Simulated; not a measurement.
Computed results, one entry a study.

### Eu (Im-3m) at temperature and pressure

Symmetry: Im-3m, No. 229, cubic system. The conventional cell has a = 4.050 Å, b = 4.050 Å, c = 4.050 Å, α = 90.00°, β = 90.00°, γ = 90.00°. Nearest to Eu lie 8 Eu at 3.51 Å.

```xyz
1
Lattice="-2.0252 2.0252 2.0252 2.0252 -2.0252 2.0252 2.0252 2.0252 -2.0252" Properties=species:S:1:pos:R:3 pbc="T T T"
Eu    0.0000    0.0000    0.0000
```

- method: DFT PBE, scalar-relativistic, plane waves, PAW
- program: unnamed code
- settings of one run: cutoff 487.2 eV, 16×16×16 k-mesh, Gaussian occupations, smearing width 0.15 eV, collinear spin, search for lower states off, highest temperature 1200 K, 4×4×4 q-mesh, PAW set soft 2, starting moments 7.61 μB
- cost: 9 runs, 39 min in all on 8 threads of Arm Neoverse V1, shared host (the runs of this entry)
- notes: The database entry behind the starting cell differs from later determinations by our own check (about 0.5 % long). The run is spin-polarised, with a total moment of 7.18 μB a cell (absolute 7.18). The program’s warnings: thermal expansion settings. The study on the 4×4×4 q-mesh at 20 GPa stopped because modes went imaginary in one of its cells, a sign that the phase is near an instability or that the meshes are too coarse for it.
- settings of these figures: PBE, 487.2 eV, k 16×16×16, q 4×4×4, 5 GPa
- volume expansion coefficient at 298 K: 14.90 1e-6/K
- C_P at 298 K: 25.53 J/mol-atom/K
- entropy at 298 K: 56.91 J/mol-atom/K
- isothermal bulk modulus at 298 K: 28.19 GPa
- Grüneisen parameter at 298 K: 0.3311
- volume at 298 K: 33.38 Å³/atom
- principal linear expansion coefficients at 298 K: 4.966, 4.966, 4.966 1e-6/K

Near room temperature and at 5 GPa Eu expands by 14.9 × 10⁻⁶/K in volume by PBE, with C_P = 25.5 J/(mol K) per mole of atoms and B_T = 28.2 GPa. C_P at room temperature is 102 % of the classical 3R an atom. In this metal the study includes the electrons' free energy, which adds a term that grows with temperature, so the heat capacities need not level off at 3R.

[Logs are printed without paths, hosts, clocks, repeated set-up lines and the standing remarks that a program may print on its own settings, such as how far it seeks lower states.]

[Hosts, paths, dates, database ids (printed as entryN), source tags and the programs' standing remarks are cut or masked in the printed files.]

[A step with changed settings may run another functional than the one named; its input shows which.]
